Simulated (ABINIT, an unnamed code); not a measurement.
# SiC (Moissanite 3C): elastic constants by linear response, part 4 of 4

Aim: elastic and dielectric response of SiC (Moissanite 3C).

ABINIT 10.8.3; DFT LDA, scalar-relativistic, plane waves, PseudoDojo norm-conserving pseudopotentials.

So far, mean static dielectric tensor (ions relaxed, fixed cell): step 7 (modes with the sum rule) 10.2.

## Step 9: Finite strains in the unnamed code

Finite strains of the cell give the same constants by another road.

This step: DFT LDA, scalar-relativistic, plane waves, PseudoDojo norm-conserving pseudopotentials (unnamed code).

Contents of input.yaml:

```yaml
crystal:
  lattice:
    - [-2.1628614131, 0.0, 2.1628614131]
    - [0.0, 2.1628614131, 2.1628614131]
    - [-2.1628614131, 2.1628614131, 0.0]
  atoms:
    - { symbol: Si, position: [0.0, 0.0, 0.0] }
    - { symbol: C, position: [0.25, 0.25, 0.25] }
kpoints:
  mp_grid: { grid: [12, 12, 12] }
hamiltonian:
  xc: lda
  pseudopotentials: { kind: nc, accuracy: standard }
scf:
  occupations: { method: fixed }
output:
  forces: true
  stress: true
  eigenvalues: true
basis:
  ecutwfc: 1306.147
elastic:
  mode: relaxed_ion
```

Command:

```bash
$ dft run input.yaml --threads 4 --pin off --max-ram 8192MiB --backend cpu --events-out ev --progress --plain --runs-dir out
```

Output:

```text
Engine: dft, x86_64-unknown-linux-gnu
Pseudopotentials: kind: nc
Pseudopotential: Si, nc, valence charge 4, recommended cutoff 435.38218 eV (normal), Si.nc.paw (PseudoDojo's, or run here from an input of PseudoDojo's; its table is named by hamiltonian.pseudopotentials.accuracy)
Pseudopotential: C, nc, valence charge 4, recommended cutoff 1115.666836 eV (normal), C.nc.paw (PseudoDojo's, or run here from an input of PseudoDojo's; its table is named by hamiltonian.pseudopotentials.accuracy)
Functional definition: SPW92
  exchange = slater_x
  correlation = pw_c
Crystal: 2 atoms, lattice volume = 20.236 Å³
Basis set: ecut = 1306.147 eV, 2109 PW (Γ)
Bands: 8, of which v1, the nominal top of the filled ones, is band 4 counted from 1 (3 counted from 0)
Symmetry: 24 space group operations
Space group: F-43m (ITA 216), of the structure as read, at distance tolerance 2.7e-5 Å
k-points: 72 of 1728 (time reversal used)
Non-local potential: Si, projectors of the file, l = 0: 2, l = 1: 2, l = 2: 2
Non-local potential: C, projectors of the file, l = 0: 2, l = 1: 2
Initial density: superposition of atomic densities (chi_scale 0.1, normalization cell, long waves kept (reshape's long-wave potential 0.00 eV rms))
Initial wavefunctions: pseudopotential atomic-orbital guess
Functional: x = slater, c = lda
SCF iter   1: F=—  HF=-282.461216 eV  |F-HF|=—  |Δ(HF+E_count)|=         —  Δρ=1.48e-1  dr2=5.29e0  ethr=3.10e-3  ⟨swp⟩=4.6  Hψ=4119  notcnv=0  defer=129
preconditioner: auto → none  [insulator: Δε(μ)=3.441 eV  Ē_g=14.919 eV  n_scr=0 (ndim 8)  ℏωp=23.3 eV  f_vac=0.000  ε∞_Penn≈3.4]
SCF iter   2: F=—  HF=-280.838832 eV  |F-HF|=—  |Δ(HF+E_count)|=    1.62e0  Δρ=5.08e-2  dr2=3.34e-1  ethr=3.10e-3  ⟨swp⟩=3.1  Hψ=1899  notcnv=0  defer=129
SCF iter   3: F=—  HF=-280.744525 eV  |F-HF|=—  |Δ(HF+E_count)|=   9.43e-2  Δρ=1.93e-2  dr2=3.81e-2  ethr=3.10e-3  ⟨swp⟩=2.5  Hψ=1101  notcnv=0  defer=131
SCF iter   4: F=—  HF=-280.735511 eV  |F-HF|=—  |Δ(HF+E_count)|=   9.01e-3  Δρ=1.07e-3  dr2=1.11e-4  ethr=4.76e-4  ⟨swp⟩=2.0  Hψ=683  notcnv=0  defer=135
SCF iter   5: F=—  HF=-280.735555 eV  |F-HF|=—  |Δ(HF+E_count)|=   4.43e-5  Δρ=1.69e-4  dr2=2.26e-6  ethr=1.39e-6  ⟨swp⟩=2.0  Hψ=922  notcnv=0  defer=136
SCF iter   6: F=—  HF=-280.735556 eV  |F-HF|=—  |Δ(HF+E_count)|=   1.10e-6  Δρ=2.23e-5  dr2=5.17e-8  ethr=2.83e-8  ⟨swp⟩=2.0  Hψ=796  notcnv=0  defer=2
SCF iter   7: F=—  HF=-280.735556 eV  |F-HF|=—  |Δ(HF+E_count)|=   3.70e-8  Δρ=2.21e-6  dr2=3.58e-10  ethr=6.46e-10  ⟨swp⟩=1.9  Hψ=783  notcnv=0
SCF iter   8: F=—  HF=-280.735556 eV  |F-HF|=—  |Δ(HF+E_count)|=  9.33e-11  Δρ=1.44e-7  dr2=2.46e-12  ethr=4.47e-12  ⟨swp⟩=2.2  Hψ=861  notcnv=0
SCF iter   9: F=-280.735556 eV  HF=-280.735556 eV  |F-HF|=1.71e-13  |Δ(HF+E_count)|=  6.25e-13  Δρ=2.69e-8  dr2=5.32e-14  ethr=1.00e-12  ⟨swp⟩=6.2  Hψ=3234  notcnv=0
SCF 1 converged in 9 iterations: F = -280.735556 eV  dr2 = 5.32e-14
Crystal: 2 atoms, lattice volume = 20.155 Å³
Symmetry: 8 space group operations
k-points: 163 of 1728 (time reversal used)
Initial density: handed on by an earlier stage of this run
Initial wavefunctions: those handed on with the density
iter 1 solved again at ethr=3.71e-6 eV; its pass at ethr=3.10e-3 eV (dr2=2.97e-4 eV) is discarded
SCF iter   1: F=—  HF=-280.735248 eV  |F-HF|=—  |Δ(HF+E_count)|=         —  Δρ=1.15e-3  dr2=3.06e-4  ethr=3.71e-6  ⟨swp⟩=3.0  Hψ=9912  notcnv=0  defer=321
preconditioner: auto → none  [insulator: Δε(μ)=1.280 eV  Ē_g=14.177 eV  n_scr=0 (ndim 8)  ℏωp=23.4 eV  f_vac=0.000  ε∞_Penn≈3.7]
SCF iter   2: F=—  HF=-280.735154 eV  |F-HF|=—  |Δ(HF+E_count)|=   9.38e-5  Δρ=3.28e-4  dr2=1.74e-5  ethr=3.71e-6  ⟨swp⟩=2.3  Hψ=2087  notcnv=0  defer=285
SCF iter   3: F=—  HF=-280.735150 eV  |F-HF|=—  |Δ(HF+E_count)|=   4.70e-6  Δρ=1.18e-4  dr2=1.98e-6  ethr=2.17e-7  ⟨swp⟩=2.3  Hψ=1926  notcnv=0  defer=2
SCF iter   4: F=—  HF=-280.735149 eV  |F-HF|=—  |Δ(HF+E_count)|=   6.59e-7  Δρ=1.66e-5  dr2=2.71e-8  ethr=2.48e-8  ⟨swp⟩=1.9  Hψ=1734  notcnv=0  defer=1
SCF iter   5: F=—  HF=-280.735149 eV  |F-HF|=—  |Δ(HF+E_count)|=   2.58e-7  Δρ=1.24e-6  dr2=1.86e-10  ethr=3.39e-10  ⟨swp⟩=1.6  Hψ=1520  notcnv=0
SCF iter   6: F=—  HF=-280.735149 eV  |F-HF|=—  |Δ(HF+E_count)|=  1.21e-11  Δρ=1.82e-7  dr2=3.98e-12  ethr=2.33e-12  ⟨swp⟩=2.5  Hψ=1934  notcnv=0
SCF iter   7: F=-280.735149 eV  HF=-280.735149 eV  |F-HF|=5.68e-14  |Δ(HF+E_count)|=  6.25e-13  Δρ=1.18e-8  dr2=1.12e-14  ethr=1.00e-12  ⟨swp⟩=3.4  Hψ=5297  notcnv=0
SCF 2 converged in 7 iterations: F = -280.735149 eV  dr2 = 1.12e-14
Crystal: 2 atoms, lattice volume = 20.317 Å³
Basis set: ecut = 1306.147 eV, 2125 PW (Γ)
iter 1 solved again at ethr=1.55e-10 eV; its pass at ethr=3.10e-3 eV (dr2=1.24e-8 eV) is discarded
SCF iter   1: F=—  HF=-280.735149 eV  |F-HF|=—  |Δ(HF+E_count)|=         —  Δρ=8.55e-6  dr2=1.35e-8  ethr=1.55e-10  ⟨swp⟩=2.6  Hψ=9823  notcnv=0  defer=178
preconditioner: auto → none  [insulator: Δε(μ)=1.293 eV  Ē_g=14.098 eV  n_scr=0 (ndim 8)  ℏωp=23.3 eV  f_vac=0.000  ε∞_Penn≈3.7]
SCF iter   2: F=—  HF=-280.735149 eV  |F-HF|=—  |Δ(HF+E_count)|=   3.30e-9  Δρ=3.15e-6  dr2=1.28e-9  ethr=1.55e-10  ⟨swp⟩=2.6  Hψ=1919  notcnv=0  defer=178
SCF iter   3: F=—  HF=-280.735149 eV  |F-HF|=—  |Δ(HF+E_count)|=  1.50e-10  Δρ=1.41e-6  dr2=2.11e-10  ethr=1.60e-11  ⟨swp⟩=2.0  Hψ=1877  notcnv=0  defer=178
SCF iter   4: F=—  HF=-280.735149 eV  |F-HF|=—  |Δ(HF+E_count)|=  8.47e-12  Δρ=1.49e-7  dr2=1.56e-12  ethr=2.63e-12  ⟨swp⟩=1.4  Hψ=1495  notcnv=0  defer=178
SCF iter   5: F=-280.735149 eV  HF=-280.735149 eV  |F-HF|=0.00e0  |Δ(HF+E_count)|=  7.39e-13  Δρ=1.35e-8  dr2=2.64e-14  ethr=1.00e-12  ⟨swp⟩=5.0  Hψ=4399  notcnv=0
SCF 3 converged in 5 iterations: F = -280.735149 eV  dr2 = 2.64e-14
Crystal: 2 atoms, lattice volume = 20.276 Å³
SCF iter   1: F=—  HF=-280.735454 eV  |F-HF|=—  |Δ(HF+E_count)|=         —  Δρ=4.23e-8  dr2=3.99e-14  ethr=1.00e-12  ⟨swp⟩=6.9  Hψ=9689  notcnv=0  defer=224
preconditioner: auto → none  [insulator: Δε(μ)=1.302 eV  Ē_g=14.118 eV  n_scr=0 (ndim 8)  ℏωp=23.3 eV  f_vac=0.000  ε∞_Penn≈3.7]
SCF iter   2: F=-280.735454 eV  HF=-280.735454 eV  |F-HF|=1.14e-13  |Δ(HF+E_count)|=  3.98e-13  Δρ=2.10e-8  dr2=8.61e-15  ethr=1.00e-12  ⟨swp⟩=4.9  Hψ=4230  notcnv=0
SCF 4 converged in 2 iterations: F = -280.735454 eV  dr2 = 8.61e-15
Crystal: 2 atoms, lattice volume = 20.195 Å³
SCF iter   1: F=—  HF=-280.735455 eV  |F-HF|=—  |Δ(HF+E_count)|=         —  Δρ=3.73e-8  dr2=4.34e-14  ethr=1.00e-12  ⟨swp⟩=8.2  Hψ=10205  notcnv=0  defer=207
preconditioner: auto → none  [insulator: Δε(μ)=1.288 eV  Ē_g=14.156 eV  n_scr=0 (ndim 8)  ℏωp=23.4 eV  f_vac=0.000  ε∞_Penn≈3.7]
[...]
SCF iter   7: F=-280.735299 eV  HF=-280.735299 eV  |F-HF|=5.68e-14  |Δ(HF+E_count)|=  1.14e-13  Δρ=9.52e-9  dr2=1.22e-14  ethr=1.00e-12  ⟨swp⟩=5.0  Hψ=7436  notcnv=0
SCF 8 converged in 7 iterations: F = -280.735299 eV  dr2 = 1.22e-14
relax step   3: F+E_penalty+E_count = -280.73529934 eV  Δ(F+E_penalty+E_count) = -1.245e-5 eV  max|allowed force component| = 1.725e-7 eV/Å  Δτ_max = 0.0006 Å  (7 SCF iters, accepted)
[...]
relax step   1: F+E_penalty+E_count = -280.73548458 eV  Δ(F+E_penalty+E_count) = +0.000e0 eV  max|allowed force component| = 1.732e-2 eV/Å  Δτ_max = 0.0000 Å  (8 SCF iters, accepted)
[...]
relax step   2: F+E_penalty+E_count = -280.73549219 eV  Δ(F+E_penalty+E_count) = -7.611e-6 eV  max|allowed force component| = 5.899e-7 eV/Å  Δτ_max = 0.0004 Å  (6 SCF iters, accepted)
[...]
relax step   1: F+E_penalty+E_count = -280.73548458 eV  Δ(F+E_penalty+E_count) = +0.000e0 eV  max|allowed force component| = 1.732e-2 eV/Å  Δτ_max = 0.0000 Å  (8 SCF iters, accepted)
[...]
relax step   2: F+E_penalty+E_count = -280.73549219 eV  Δ(F+E_penalty+E_count) = -7.611e-6 eV  max|allowed force component| = 4.790e-10 eV/Å  Δτ_max = 0.0004 Å  (6 SCF iters, accepted)
[...]
relax step   1: F+E_penalty+E_count = -280.73526890 eV  Δ(F+E_penalty+E_count) = +0.000e0 eV  max|allowed force component| = 3.464e-2 eV/Å  Δτ_max = 0.0000 Å  (8 SCF iters, accepted)
iter 1 solved again at ethr=1.27e-7 eV; its pass at ethr=3.10e-3 eV (dr2=1.02e-5 eV) is discarded
SCF iter   1: F=—  HF=-280.735304 eV  |F-HF|=—  |Δ(HF+E_count)|=         —  Δρ=2.43e-4  dr2=1.03e-5  ethr=1.27e-7  ⟨swp⟩=2.4  Hψ=16414  notcnv=0  defer=432
SCF iter   2: F=—  HF=-280.735300 eV  |F-HF|=—  |Δ(HF+E_count)|=   4.31e-6  Δρ=7.19e-5  dr2=6.42e-7  ethr=1.27e-7  ⟨swp⟩=2.1  Hψ=3146  notcnv=0
SCF iter   3: F=—  HF=-280.735299 eV  |F-HF|=—  |Δ(HF+E_count)|=   2.26e-7  Δρ=1.54e-5  dr2=1.65e-8  ethr=8.02e-9  ⟨swp⟩=2.2  Hψ=3188  notcnv=0
SCF iter   4: F=—  HF=-280.735299 eV  |F-HF|=—  |Δ(HF+E_count)|=  6.58e-10  Δρ=7.63e-7  dr2=6.21e-11  ethr=2.06e-10  ⟨swp⟩=1.0  Hψ=2241  notcnv=0
SCF iter   5: F=—  HF=-280.735299 eV  |F-HF|=—  |Δ(HF+E_count)|=  2.80e-11  Δρ=3.04e-7  dr2=1.53e-11  ethr=7.76e-13 (applied; sched 1.00e-12)  ⟨swp⟩=2.0  Hψ=3360  notcnv=0
SCF iter   6: F=—  HF=-280.735299 eV  |F-HF|=—  |Δ(HF+E_count)|=  4.26e-12  Δρ=9.58e-8  dr2=3.80e-13  ethr=1.91e-13 (applied; sched 1.00e-12)  ⟨swp⟩=2.4  Hψ=3275  notcnv=0
SCF iter   7: F=-280.735299 eV  HF=-280.735299 eV  |F-HF|=1.14e-13  |Δ(HF+E_count)|=  1.14e-13  Δρ=7.25e-9  dr2=4.20e-15  ethr=1.00e-12  ⟨swp⟩=4.2  Hψ=6800  notcnv=0
SCF 17 converged in 7 iterations: F = -280.735299 eV  dr2 = 4.20e-15
relax step   2: F+E_penalty+E_count = -280.73529934 eV  Δ(F+E_penalty+E_count) = -3.045e-5 eV  max|allowed force component| = 1.122e-6 eV/Å  Δτ_max = 0.0009 Å  (7 SCF iters, accepted)
iter 1 solved again at ethr=1.00e-12 eV; its pass at ethr=3.10e-3 eV (dr2=6.41e-15 eV) is discarded
SCF iter   1: F=—  HF=-280.735299 eV  |F-HF|=—  |Δ(HF+E_count)|=         —  Δρ=7.23e-9  dr2=4.17e-15  ethr=1.00e-12  ⟨swp⟩=2.0  Hψ=16462  notcnv=0
SCF iter   2: F=-280.735299 eV  HF=-280.735299 eV  |F-HF|=0.00e0  |Δ(HF+E_count)|=  5.68e-14  Δρ=3.38e-9  dr2=6.76e-16  ethr=1.00e-12  ⟨swp⟩=4.5  Hψ=6910  notcnv=0
SCF 18 converged in 2 iterations: F = -280.735299 eV  dr2 = 6.76e-16
SCF converged after 9 iterations
Free energy (F): -280.735556 eV
Harris-Foulkes:  -280.735556 eV  (|F-HF|=1.71e-13)
Internal energy: -280.735556 eV  (E = F + TS)
E sigma→0 (E₀):  -280.735556 eV
Fermi energy:    9.533599 eV
--- Per-component energies (eV) ---
  E_band       = 28.856528
  E_kinetic    = 162.526635
  E_local      = -92.290867  (includes V_loc(G=0)·N_el)
  E_nonlocal   = 7.988966
  E_hartree    = 31.222131
  E_xc         = -103.273674
  E_vxc        = -111.812466  (∫ρ·V_xc dr)
  E_ewald      = -286.908746
  E_smearing   = -0.000000  (= −TS)
  E_closure    = -0.000000  (closes the sum)
  Σ components = -280.735556   (vs F -280.735556, Δ=0.00e0)
--- Forces (eV/Å), atoms counted from 1 ---
  atom   1  Si    -0.00000000    -0.00000000    -0.00000000
  atom   2  C      0.00000000     0.00000000    -0.00000000
  max |Σ_I F_I| component: 5.55e-17 eV/Å
--- Stress (GPa, compression-positive) ---
       -0.001443      -0.000000       0.000000
       -0.000000      -0.001443       0.000000
        0.000000       0.000000      -0.001443
  P = ⅓ Tr σ = -0.0014 GPa (-0.014 kbar)
--- Band table (eV; the first three rows and the last of 72) ---
  k-point 0: bands = ["-5.9663", "9.5336", "9.5336", "9.5336", "16.0848", "16.8911", "16.8911", "16.8911"]
  k-point 1: bands = ["-5.8277", "8.8125", "9.4374", "9.4374", "16.2625", "17.0684", "17.0684", "17.0843"]
  k-point 2: bands = ["-5.4157", "7.1635", "9.1996", "9.1996", "16.0424", "17.4108", "17.4108", "18.0256"]
  k-point 71: bands = ["-0.5039", "2.4586", "4.4108", "4.7347", "14.7181", "19.0908", "19.1121", "19.2794"]
--- Elastic constants: 2 strain directions × 4 members + reference (group order 24) ---
  dense FFT box of the reference and of every strained cell: 40×40×40
  strains applied: 11, 23; error gains: componentwise 1.00 (the most a stress slope's error grows in a printed constant), spectral 1.73 (1 for all six strains in a standard setting)
  C = ∂σ_k/∂η_j (tension-positive GPa; Voigt order 11 22 33 23 13 12):
       403.364    140.667    140.667      0.000      0.000      0.000
       140.667    403.364    140.667      0.000      0.000      0.000
       140.667    140.667    403.364      0.000      0.000     -0.000
        -0.000     -0.000     -0.000    254.488     -0.000      0.000
         0.000      0.000      0.000      0.000    254.488      0.000
        -0.000      0.000     -0.000     -0.000      0.000    254.488
  reference stress σ⁰ (GPa):      0.001      0.001      0.001     -0.000     -0.000      0.000
  C* (energy form; C + prestress term) asymmetry max|C*_kj − C*_jk| = 2.842e-14 GPa — a small one proves nothing (zero by symmetry where the batch's group is 432, −43m or m−3m); a large one is finite-difference/SCF noise where every solve meets its electron count
  moduli (Voigt/Reuss/Hill, GPa): K = 228.23/228.23/228.23   G = 205.23/185.08/195.16   E = 455.61   ν = 0.167
  mechanically stable: yes (min eigenvalue of sym C = 254.49 GPa)
  strain η (Voigt 11):  stress-route row diagonal C_11 = 403.36 GPa, energy-path curvature d²(F+E_count+ΔE)/dδ²/Ω₀ = 403.36 GPa
    cells at ±δ against ±2δ: C31 140.67 and 140.68 GPa, apart by 0.00 % of the column's largest entry
         δ    σ_11 (GPa)             F (eV)   n_scf  n_hpsi   n_pw
    -4.000e-3      -1.6154        -280.7351491       7   25725   2188   relax 0 steps, max|allowed force component| 5.90e-17 eV/Å
    -2.000e-3      -0.8061        -280.7354549       2   15879   2200   relax 0 steps, max|allowed force component| 3.82e-17 eV/Å
     2.000e-3       0.8073        -280.7354543       2   15233   2200   relax 0 steps, max|allowed force component| 1.04e-17 eV/Å
     4.000e-3       1.6114        -280.7351487       5   20829   2200   relax 0 steps, max|allowed force component| 2.78e-17 eV/Å
  strain η (Voigt 23):  stress-route row diagonal C_44 = 254.49 GPa, energy-path curvature d²(F+E_count+ΔE)/dδ²/Ω₀ = 254.49 GPa
    cells at ±δ against ±2δ: C44 254.49 and 254.49 GPa, apart by 0.00 % of the column's largest entry
         δ    σ_23 (GPa)             F (eV)   n_scf  n_hpsi   n_pw
    -4.000e-3      -1.0180        -280.7352993       2   25630   2200   relax 3 steps, max|allowed force component| 1.72e-7 eV/Å
    -2.000e-3      -0.5090        -280.7354922       2   25877   2200   relax 2 steps, max|allowed force component| 5.90e-7 eV/Å
     2.000e-3       0.5090        -280.7354922       2   25858   2200   relax 2 steps, max|allowed force component| 4.79e-10 eV/Å
     4.000e-3       1.0180        -280.7352993       2   25611   2200   relax 2 steps, max|allowed force component| 1.12e-6 eV/Å
```

It took 2 min on 4 threads of AMD EPYC (Zen 3), shared host; peak memory 0.59 GiB; 7.3 min of CPU time.

This step gave:

```yaml
pressure: -0.001443 GPa
```

The Voigt bulk modulus by finite strains is 228.2 GPa.

## Step 10: The two compared

The two runs side by side. Further quantities:

```csv
quantity,ABINIT,unnamed code
C11 (GPa),403.4,403.4
C12 (GPa),140.7,140.7
C13 (GPa),140.7,140.7
C22 (GPa),403.4,403.4
C23 (GPa),140.7,140.7
C33 (GPa),403.4,403.4
C44 (GPa),254.5,254.5
C55 (GPa),254.5,254.5
C66 (GPa),254.5,254.5
```

## Step 11: Outcome

| Property | Result |
| --- | --- |
| space group after relaxation | F-43m |
| volume per atom | 10.1 Å³ |
| highest optical zone-centre mode (no LO-TO term) | 798.0 cm⁻¹ |
| highest mode moved by the LO-TO term | 973.9 cm⁻¹ |
| mean high-frequency dielectric constant | 6.87 |
| largest Born charge in size (third of the trace) | 2.72 e |
| mean static dielectric constant | 10.2 |
| C11, C33, C44, C12 (relaxed ions) | 403.4, 403.4, 254.5, 140.7 GPa |
| imaginary optical modes at the zone centre (no q mesh in this session) | none |

What this shows: SiC (Moissanite 3C) has a bulk modulus of 228.2 GPa (Voigt mean, relaxed ions). Its largest piezoelectric constant is 0.042 C/m² in size. At the LDA level the optical modes of SiC (Moissanite 3C) at the zone centre (no LO-TO term) lie at 798 cm⁻¹. Along the directions run, the highest mode that the macroscopic field moves lies at 974 cm⁻¹. Lattice motion raises the mean dielectric constant from 6.87 to 10.23. Letting the ions relax under strain lowers the stiffness by up to 30 GPa. Strain response and finite strains agree within 0.0 % of the largest constant. The Lyddane-Sachs-Teller relation holds: (ωLO/ωTO)² is 1.49 and ε₀/ε∞ is 1.49. These are harmonic frequencies at zero temperature: anharmonic shifts and linewidths and thermal expansion are left out.

Calculation against experiment:

```
                         quantity  measured  LDA PseudoDojo norm-conserving, ABINIT
           lattice constant a (Å)     4.357                          4.326 (-0.7 %)
          ε∞ (mean of the tensor)      6.49                           6.87 (+5.9 %)
   Raman mode, TO at Gamma (cm⁻¹)       796                            798 (+0.3 %)
infrared mode, TO at Gamma (cm⁻¹)     797.5                            798 (+0.1 %)
```

Measured values from arxiv:1210.3244 (2012), arxiv:astro-ph/9903031 (1999), arxiv:1810.03146 (2018) and arxiv:0803.1210 (2008).

**Verdict.** The lattice constant a is off by -0.7 %: fair agreement. The ε∞ is off by +5.9 %: good agreement. The Raman mode is off by +0.3 %: good agreement. The infrared mode is off by +0.1 %: good agreement. The grades are ours: good and fair within 0.7 and 1.5 % for the lattice constant a, 7 and 18 % for the ε∞, 3 and 7 % for the Raman mode and 3 and 7 % for the infrared mode. Zero-point motion and thermal expansion (measured at up to 292 K) are not in the computed lattice constants, Raman mode and infrared mode.

[Host names and launcher messages were left out of these logs when they were recorded.]

[Logs are printed without paths, hosts, clocks, repeated set-up lines and the standing remarks that a program may print on its own settings, such as how far it seeks lower states.]

[Hosts, paths, dates, database ids (printed as entryN), source tags and the programs' standing remarks are cut or masked in the printed files.]
